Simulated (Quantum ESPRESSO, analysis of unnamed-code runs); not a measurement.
# Vibrations at H_P in BP (F-43m) from displaced atoms (Quantum ESPRESSO)

Aim: the highest vibrational modes at H_P in BP (F-43m), charge 0, from forces under small displacements. Model: a cell of 54 host atoms with 1 P taken out and 1 H put in.

Calculated with Quantum ESPRESSO 7.5; Quantum ESPRESSO plane-wave DFT, PBE, GBRV 1.5 PBE potentials; relaxation and finite-displacement force constants of a defect supercell.

## Step 1: The starting structure

The cell holds 54 atoms: 27 B, 26 P and 1 H. Its edges and angles: a = 9.645 Å, b = 9.645 Å, c = 9.645 Å, α = 60.0°, β = 60.0°, γ = 60.0°. It derives from BP. Nearest the centre at fractional (0.250, 0.583, 0.583): H10 at 0.01 Å, B17 at 1.94 Å, B29 at 1.96 Å, B33 at 1.96 Å, B35 at 1.98 Å, P16 at 3.20 Å, P26 at 3.20 Å, P6 at 3.21 Å.

The host's cell was relaxed beforehand at this level; the supercell's shortest repeat is 9.6 Å, and it is sampled at the zone centre.

## Step 2: Relaxation

Harmonic modes want a structure without forces; the start is slightly displaced and has no symmetry.

The input, pw.in:

```
&CONTROL
  calculation = 'relax'
  prefix = 'pwscf'
  outdir = './tmp'
  pseudo_dir = './pseudo'
  tprnfor = .true.
  disk_io = 'low'
  nstep = 90
  forc_conv_thr = 0.00047
  etot_conv_thr = 0.0001
/
&SYSTEM
  ibrav = 0
  nat = 54
  ntyp = 3
  ecutwfc = 45
  ecutrho = 360
  nbnd = 114
  occupations = 'smearing'
  smearing = 'fd'
  degauss = 0.00073499
  nosym = .true.
/
&ELECTRONS
  conv_thr = 5d-08
  electron_maxstep = 100
  mixing_beta = 0.5
/
&IONS
  ion_dynamics = 'bfgs'
/
ATOMIC_SPECIES
B     10.8100 b_pbe_v1.4.uspp.F.UPF
P     30.9738 p_pbe_v1.5.uspp.F.UPF
H      1.0080 h_pbe_v1.4.uspp.F.UPF
CELL_PARAMETERS angstrom
   0.0000000000    6.8200207307    6.8200207307
   6.8200207307    0.0000000000    6.8200207307
   6.8200207307    6.8200207307    0.0000000000
ATOMIC_POSITIONS crystal
B      0.0000257083   -0.0006286490    0.0006313546
P      0.2493888668    0.2484300990    0.2496111272
B      0.0008664180   -0.0019489803    0.3354145939
P      0.2516134892    0.2491714505    0.5827972061
B     -0.0011713316    0.0011069950    0.6657915205
P      0.2472538938    0.2517396230    0.9164562983
B     -0.0013526902    0.3306352990   -0.0014835279
P      0.2491630256    0.5847669284    0.2480493439
B     -0.0031456375    0.3309435924    0.3360678337
H      0.2506636720    0.5829188739    0.5825629880
B      0.0000812278    0.3310999440    0.6655346650
P      0.2511681063    0.5803891298    0.9178319081
B      0.0003665434    0.6650165485    0.0015785897
P      0.2503144578    0.9164924909    0.2499284977
B      0.0029252325    0.6667300397    0.3305755642
P      0.2527777204    0.9141514544    0.5824457451
B      0.0037435517    0.6645996342    0.6673228448
P      0.2520349953    0.9159000463    0.9147955628
B      0.3342187871   -0.0010317524    0.0006165437
P      0.5834384790    0.2484087981    0.2530587507
B      0.3327403977    0.0008728506    0.3329072671
P      0.5837860779    0.2491157407    0.5816064689
B      0.3321488762   -0.0017265189    0.6703699329
P      0.5827275353    0.2462236564    0.9186952685
B      0.3351180397    0.3343133143   -0.0019986799
P      0.5818100316    0.5840459867    0.2508036263
B      0.3348132040    0.3309120616    0.3352043236
P      0.5839222234    0.5824788199    0.5835199300
B      0.3323124738    0.3343288524    0.6652372393
P      0.5858217394    0.5822813345    0.9167430499
B      0.3337211493    0.6655313393    0.0010822258
P      0.5828119160    0.9184711791    0.2505095415
B      0.3332776544    0.6630092979    0.3341515027
P      0.5842471038    0.9137735893    0.5817498944
B      0.3347068416    0.6634638608    0.6702302914
P      0.5847875380    0.9162967988    0.9156642288
B      0.6674066996    0.0008049688   -0.0011929575
P      0.9148711097    0.2516214051    0.2495220833
B      0.6657539872    0.0014841713    0.3319267721
P      0.9188911127    0.2481994806    0.5832468574
B      0.6657880645    0.0006177309    0.6662453570
P      0.9180183986    0.2494463004    0.9128265095
B      0.6680182891    0.3281413344    0.0005104141
P      0.9157613419    0.5859519763    0.2490457328
B      0.6662062897    0.3365410966    0.3304135851
P      0.9147076239    0.5846899228    0.5851476444
B      0.6669782142    0.3354380250    0.6642103625
P      0.9163350017    0.5819202167    0.9168857430
B      0.6673324461    0.6687656940   -0.0034760168
P      0.9179129977    0.9154496419    0.2508781236
B      0.6664549597    0.6656461976    0.3328265265
P      0.9159154069    0.9167582766    0.5832592287
B      0.6691143714    0.6678569073    0.6624443795
P      0.9166165925    0.9174586587    0.9143983598
K_POINTS gamma
```

Run with:

```console
$ OMP_NUM_THREADS=1 mpirun -n 4 pw.x -in pw.in > pw.out
```

The program printed:

```text
[shortened: banners, details of potentials and solvers, and blank lines are left out]
     gamma-point specific algorithms are used
     bravais-lattice index     =            0
     lattice parameter (alat)  =      18.2263  a.u.
     unit-cell volume          =    4281.3791 (a.u.)^3
     number of atoms/cell      =           54
     number of atomic types    =            3
     number of electrons       =       212.00
     number of Kohn-Sham states=          114
     kinetic-energy cutoff     =      45.0000  Ry
     charge density cutoff     =     360.0000  Ry
     scf convergence threshold =      5.0E-08
     mixing beta               =       0.5000
     number of iterations used =            8  plain     mixing
     energy convergence thresh.=      1.0E-04
     force convergence thresh. =      4.7E-04
     Exchange-correlation=  SLA  PW   PBX  PBC
                           (   1   4   3   4   0   0   0)
     nstep                     =           90
     crystal axes: (cart. coord. in units of alat)
               a(1) = (   0.000000   0.707107   0.707107 )
               a(2) = (   0.707107   0.000000   0.707107 )
               a(3) = (   0.707107   0.707107   0.000000 )
     PseudoPot. # 1 for B  read from file:
     b_pbe_v1.4.uspp.F.UPF
     Pseudo is Ultrasoft + core correction, Zval =  3.0
     PseudoPot. # 2 for P  read from file:
     p_pbe_v1.5.uspp.F.UPF
     Pseudo is Ultrasoft + core correction, Zval =  5.0
[...]
PseudoPot. # 3 for H  read from file:
     h_pbe_v1.4.uspp.F.UPF
     Pseudo is Ultrasoft, Zval =  1.0
     atomic species   valence    mass     pseudopotential
     B                 3.00    10.81000     B ( 1.00)
     P                 5.00    30.97380     P ( 1.00)
     H                 1.00     1.00800     H ( 1.00)
     No symmetry found
     site n.     atom                  positions (alat units)
         1        B      tau(   1) = (   0.0000019   0.0004646  -0.0004263  )
         2        P      tau(   2) = (   0.3521683   0.3528463   0.3520112  )
         3        B      tau(   3) = (   0.2357958   0.2377866  -0.0007655  )
         4        P      tau(   4) = (   0.5882907   0.5900175   0.3541084  )
[...]
number of k points=     1  Fermi-Dirac smearing, width (Ry)=  0.0007
                       cart. coord. in units 2pi/alat
        k(    1) = (   0.0000000   0.0000000   0.0000000), wk =   2.0000000
     Dense  grid:   246705 G-vectors     FFT dimensions: ( 120, 120, 120)
     Smooth grid:    87260 G-vectors     FFT dimensions: (  80,  80,  80)
     starting charge     211.9882, renormalised to     212.0000
     Self-consistent Calculation
     iteration #  1     ecut=    45.00 Ry     beta= 0.50
     total energy              =    -576.84709896 Ry
     estimated scf accuracy    <       4.05805505 Ry
     iteration #  2     ecut=    45.00 Ry     beta= 0.50
     total energy              =    -576.98714511 Ry
     estimated scf accuracy    <       0.98725875 Ry
     iteration #  3     ecut=    45.00 Ry     beta= 0.50
     total energy              =    -577.17964412 Ry
     estimated scf accuracy    <       1.47357954 Ry
[...]
estimated scf accuracy    <       0.03331500 Ry
     iteration # 10     ecut=    45.00 Ry     beta= 0.50
     total energy              =    -577.29483555 Ry
     estimated scf accuracy    <       0.02717741 Ry
[... 350 further cycles ...]
     iteration #  7     ecut=    45.00 Ry     beta= 0.50
     total energy              =    -577.56673977 Ry
     estimated scf accuracy    <          1.3E-09 Ry
     iteration #  8     ecut=    45.00 Ry     beta= 0.50
     End of self-consistent calculation
          k = 0.0000 0.0000 0.0000 ( 11038 PWs)   bands (ev):
    -6.5054  -4.6931  -4.6928  -4.6777  -4.6701  -4.6451  -4.6446  -4.6159
    -4.3849  -4.0050  -4.0044  -3.9815  -3.9811  -3.9441  -3.3329  -2.2583
    -2.2244  -2.2233  -2.1879  -2.1870  -2.1774  -2.1624  -2.1616  -2.1387
    -2.1232  -2.1223   0.4962   0.9910   0.9918   1.0039   1.0045   1.0197
[...]
the Fermi energy is     9.8194 ev
!    total energy              =    -577.56673977 Ry
     estimated scf accuracy    <          1.4E-10 Ry
     smearing contrib. (-TS)   =       0.00000000 Ry
     internal energy E=F+TS    =    -577.56673977 Ry
     The total energy is F=E-TS. E is the sum of the following terms:
     one-electron contribution =     159.50962854 Ry
     hartree contribution      =      41.34499738 Ry
     xc contribution           =    -237.75035320 Ry
     ewald contribution        =    -540.67101249 Ry
     convergence has been achieved in   8 iterations
     Forces acting on atoms (cartesian axes, Ry/au):
     atom    1 type  1   force =    -0.00036029    0.00013860    0.00008406
     atom    2 type  2   force =    -0.00004477    0.00009324   -0.00008567
     atom    3 type  1   force =    -0.00015858   -0.00031508   -0.00029553
     atom    4 type  2   force =     0.00005751    0.00000394   -0.00000983
[...]
Total force =     0.002450     Total SCF correction =     0.000021
     Energy error            =      1.2E-05 Ry
     Gradient error          =      6.0E-04 Ry/Bohr
     number of scf cycles    =  34
     number of bfgs steps    =  33
     energy             old  =    -577.5667277062 Ry
     energy             new  =    -577.5667397674 Ry
     CASE: energy            _new < energy            _old
     new trust radius        =       0.0067234250 bohr
     new conv_thr            =       0.0000000005 Ry
ATOMIC_POSITIONS (crystal)
B                0.0002731425       -0.0004572716       -0.0002477511
P                0.2518632563        0.2490104066        0.2491597850
B                0.0016196718       -0.0010747895        0.3326438428
P                0.2505127569        0.2511677595        0.5817902968
[...]
Self-consistent Calculation
     iteration #  1     ecut=    45.00 Ry     beta= 0.50
     total energy              =    -577.56674797 Ry
     estimated scf accuracy    <       0.00000640 Ry
     iteration #  2     ecut=    45.00 Ry     beta= 0.50
     total energy              =    -577.56674845 Ry
     estimated scf accuracy    <       0.00000131 Ry
     iteration #  3     ecut=    45.00 Ry     beta= 0.50
     total energy              =    -577.56674860 Ry
     estimated scf accuracy    <       0.00000088 Ry
[...]
estimated scf accuracy    <       0.00000002 Ry
     iteration #  6     ecut=    45.00 Ry     beta= 0.50
     total energy              =    -577.56674883 Ry
     estimated scf accuracy    <          2.8E-09 Ry
     iteration #  7     ecut=    45.00 Ry     beta= 0.50
     total energy              =    -577.56674883 Ry
     estimated scf accuracy    <          5.1E-10 Ry
     iteration #  8     ecut=    45.00 Ry     beta= 0.50
     End of self-consistent calculation
          k = 0.0000 0.0000 0.0000 ( 11038 PWs)   bands (ev):
    -6.5055  -4.6932  -4.6931  -4.6779  -4.6703  -4.6451  -4.6446  -4.6159
    -4.3852  -4.0051  -4.0047  -3.9815  -3.9810  -3.9439  -3.3327  -2.2582
    -2.2244  -2.2232  -2.1881  -2.1872  -2.1773  -2.1625  -2.1619  -2.1393
    -2.1231  -2.1223   0.4963   0.9910   0.9918   1.0041   1.0046   1.0198
[...]
the Fermi energy is     9.8191 ev
!    total energy              =    -577.56674883 Ry
     estimated scf accuracy    <          7.6E-11 Ry
     smearing contrib. (-TS)   =       0.00000000 Ry
     internal energy E=F+TS    =    -577.56674883 Ry
     The total energy is F=E-TS. E is the sum of the following terms:
     one-electron contribution =     159.49708778 Ry
     hartree contribution      =      41.35116108 Ry
     xc contribution           =    -237.75073462 Ry
     ewald contribution        =    -540.66426307 Ry
     convergence has been achieved in   8 iterations
     Forces acting on atoms (cartesian axes, Ry/au):
     atom    1 type  1   force =    -0.00016170    0.00003852    0.00005115
     atom    2 type  2   force =    -0.00015531    0.00012297   -0.00003990
     atom    3 type  1   force =    -0.00012618   -0.00026578   -0.00028359
     atom    4 type  2   force =     0.00022817   -0.00013488    0.00000444
[...]
Total force =     0.001986     Total SCF correction =     0.000016
     Energy error            =      9.1E-06 Ry
     Gradient error          =      3.9E-04 Ry/Bohr
     bfgs converged in  35 scf cycles and  34 bfgs steps
     (criteria: energy <  1.0E-04 Ry, force <  4.7E-04 Ry/Bohr)
     End of BFGS Geometry Optimization
     Final energy             =    -577.5667488340 Ry
Begin final coordinates
ATOMIC_POSITIONS (crystal)
B                0.0002731425       -0.0004572716       -0.0002477511
P                0.2518632563        0.2490104066        0.2491597850
B                0.0016196718       -0.0010747895        0.3326438428
P                0.2505127569        0.2511677595        0.5817902968
[...]
End final coordinates
   JOB DONE.
```

Wall time 11 min (4 MPI ranks of Arm Neoverse V2, shared host); peak memory 1.6 GiB.

Relaxation path (22 of 35):

| step | energy less that of the first step (eV) |
| --- | --- |
| 0 | 0.0000 |
| 2 | -0.8789 |
| 3 | -0.9938 |
| 5 | -1.2193 |
| 6 | -1.3193 |
| 8 | -1.5478 |
| 10 | -1.9848 |
| 11 | -2.2534 |
| 13 | -2.5394 |
| 15 | -3.0143 |
| 16 | -3.2345 |
| 18 | -3.4975 |
| 19 | -3.5691 |
| 21 | -3.6356 |
| 23 | -3.6628 |
| 24 | -3.6659 |
| 26 | -3.6705 |
| 28 | -3.6730 |
| 29 | -3.6737 |
| 31 | -3.6743 |
| 32 | -3.6745 |
| 34 | -3.6748 |

The atoms that moved most (Å):

| atom | dx | dy | dz | length |
| --- | --- | --- | --- | --- |
| H10 | 0.502 | -0.503 | -0.514 | 0.877 |
| B29 | -0.180 | 0.194 | -0.166 | 0.312 |
| B33 | -0.162 | -0.169 | 0.199 | 0.307 |
| B35 | 0.155 | 0.141 | 0.185 | 0.280 |
| B17 | 0.049 | -0.077 | -0.062 | 0.110 |
| B41 | -0.029 | 0.030 | 0.024 | 0.048 |
| B49 | -0.017 | 0.043 | -0.001 | 0.047 |
| B9 | -0.013 | 0.009 | 0.043 | 0.046 |

First to last step the energy falls by 3.675 eV; the largest move, 0.88 Å, is that of H10.

## Step 3: Displaced atoms

Forces at +u and −u give one row of force constants by a central difference; the threshold is tighter, since small differences of forces are read.

5 atoms, the light atom and those nearest to it (H10, B17, P46, P48 and P52) are moved by ±0.015 Å along x, y and z, one at a time: 30 runs. The first:

The input, pw.in:

```
&CONTROL
  calculation = 'scf'
  prefix = 'pwscf'
  outdir = './tmp'
  pseudo_dir = './pseudo'
  tprnfor = .true.
  disk_io = 'low'
/
&SYSTEM
  ibrav = 0
  nat = 54
  ntyp = 3
  ecutwfc = 45
  ecutrho = 360
  nbnd = 114
  occupations = 'smearing'
  smearing = 'fd'
  degauss = 0.00073499
  nosym = .true.
/
&ELECTRONS
  conv_thr = 1d-09
  electron_maxstep = 100
  mixing_beta = 0.5
  startingpot = 'file'
  startingwfc = 'file'
/
ATOMIC_SPECIES
B     10.8100 b_pbe_v1.4.uspp.F.UPF
P     30.9738 p_pbe_v1.5.uspp.F.UPF
H      1.0080 h_pbe_v1.4.uspp.F.UPF
CELL_PARAMETERS angstrom
   0.0000000000    6.8200207307    6.8200207307
   6.8200207307    0.0000000000    6.8200207307
   6.8200207307    6.8200207307    0.0000000000
ATOMIC_POSITIONS crystal
B      0.0002731425   -0.0004572716   -0.0002477511
P      0.2518632563    0.2490104066    0.2491597850
[... 7 atom lines left out ...]
H      0.1381893475    0.6199763194    0.6213347481
[... 5 atom lines left out ...]
P      0.2506212137    0.9153164725    0.5816840514
B     -0.0100512057    0.6692711979    0.6698657552
[... 11 atom lines left out ...]
B      0.3475096136    0.2947663366    0.6784376851
[... 3 atom lines left out ...]
B      0.3473547578    0.6781226660    0.2953397030
[... 1 atom line left out ...]
B      0.3473020810    0.6780595282    0.6783364496
[... 18 atom lines left out ...]
P      0.9181287616    0.9159585649    0.9160752819
K_POINTS gamma
```

The program printed:

```text
[shortened: banners, details of potentials and solvers, and blank lines are left out]
[banner, memory and clock lines left out]
     gamma-point specific algorithms are used
     bravais-lattice index     =            0
     lattice parameter (alat)  =      18.2263  a.u.
     unit-cell volume          =    4281.3791 (a.u.)^3
     number of atoms/cell      =           54
     number of atomic types    =            3
     number of electrons       =       212.00
     number of Kohn-Sham states=          114
     kinetic-energy cutoff     =      45.0000  Ry
     charge density cutoff     =     360.0000  Ry
     scf convergence threshold =      1.0E-09
     mixing beta               =       0.5000
     number of iterations used =            8  plain     mixing
     Exchange-correlation=  SLA  PW   PBX  PBC
                           (   1   4   3   4   0   0   0)
     crystal axes: (cart. coord. in units of alat)
               a(1) = (   0.000000   0.707107   0.707107 )
[...]
The initial density is read from file :
     ./tmp/pwscf.save/charge-density
     Self-consistent Calculation
     iteration #  1     ecut=    45.00 Ry     beta= 0.50
     total energy              =    -577.56651995 Ry
     estimated scf accuracy    <       0.00065102 Ry
     iteration #  2     ecut=    45.00 Ry     beta= 0.50
[...]
total energy              =    -577.56667079 Ry
     estimated scf accuracy    <          2.0E-09 Ry
     iteration # 10     ecut=    45.00 Ry     beta= 0.50
[...]
k = 0.0000 0.0000 0.0000 ( 11038 PWs)   bands (ev):
    -6.5057  -4.6935  -4.6932  -4.6780  -4.6706  -4.6453  -4.6448  -4.6163
[...]
the Fermi energy is     9.8193 ev
!    total energy              =    -577.56667079 Ry
     estimated scf accuracy    <          2.6E-10 Ry
[...]
convergence has been achieved in  10 iterations
     Forces acting on atoms (cartesian axes, Ry/au):
     atom    1 type  1   force =    -0.00021069    0.00005497    0.00006763
[...]
Total force =     0.011986     Total SCF correction =     0.000031
```

It took 19 s on 4 MPI ranks; peak memory 1.5 GiB.

Force on H10 when it is itself moved (eV/Å):

| move | Fx | Fy | Fz |
| --- | --- | --- | --- |
| −x | 0.1603 | -0.1107 | -0.1009 |
| +x | -0.1485 | 0.1117 | 0.1201 |
| −y | -0.1073 | 0.1522 | 0.1198 |
| +y | 0.1151 | -0.1554 | -0.1006 |
| −z | -0.1066 | 0.1106 | 0.1598 |
| +z | 0.1144 | -0.1098 | -0.1448 |

The 30 runs took 10 min together.

## Step 4: The modes

The force constants among the moved atoms are symmetrised, corrected on the diagonal by the sum over all atoms, weighted by the masses and diagonalised.

Frequencies (cm⁻¹): 311, 311, 358, 421, 421, 422, 455, 455, 455, 574, 717, 718, 938, 938, 2701.

The highest, neighbours within 1.3 cm⁻¹ together:

| mode (cm⁻¹) | modes | mostly on | share |
| --- | --- | --- | --- |
| 2701 | 1 | H10 | 0.92 |
| 938 | 2 | H10 | 0.76 |
| 717 | 2 | B17 | 0.59 |
| 574 | 1 | B17 | 0.58 |
| 455 | 3 | 3 P atoms | 1.00 |
| 421 | 3 | 3 P atoms | 0.99 |

With one mass changed (modes that lie mostly on that atom and can be followed):

| atom | new mass (u) | mode (cm⁻¹) | with the new mass (cm⁻¹) | old over new |
| --- | --- | --- | --- | --- |
| H10 | 2.014 | 2701 | 1986 | 1.360 |

## Step 5: Results

* atoms displaced: 5
* highest modes: 2701, 938 (2 modes), 717 (2 modes), 574 cm⁻¹
* highest mode lies on: H10, share 0.92

**Reading.** The highest mode lies at 2701 cm⁻¹, with a share of 0.92 on H10. In the relaxed cell the nearest neighbours of H10 are B17 at 1.18 Å, P46 at 2.54 Å and P48 at 2.55 Å. Whether the electrons beyond those of H⁺ bind to the hydrogen or fill the cell's lowest conduction state wasn't tested here. A mass of 2.01 u on H10 moves the 2701 cm⁻¹ mode to 1986 cm⁻¹, a ratio of 1.360 against 1.414 for the atom alone on a fixed wall. The host's spectrum isn't part of this session; modes inside it are discrete here only because the other atoms are held. The runs told in this session's steps took 21 min of wall time together, on 4 MPI ranks. Limits: harmonic modes at zero temperature, one cell at the zone centre, and PBE's own bond lengths, which move frequencies by a few per cent; hydrogen in a bridge or a short hydrogen bond is strongly anharmonic, and modes on the outer displaced atoms depend on the cut.

[Logs are printed without paths, hosts, clocks, repeated set-up lines and the standing remarks that a program may print on its own settings, such as how far it seeks lower states.]

[Hosts, paths, dates, database ids (printed as entryN), source tags and the programs' standing remarks are cut or masked in the printed files.]
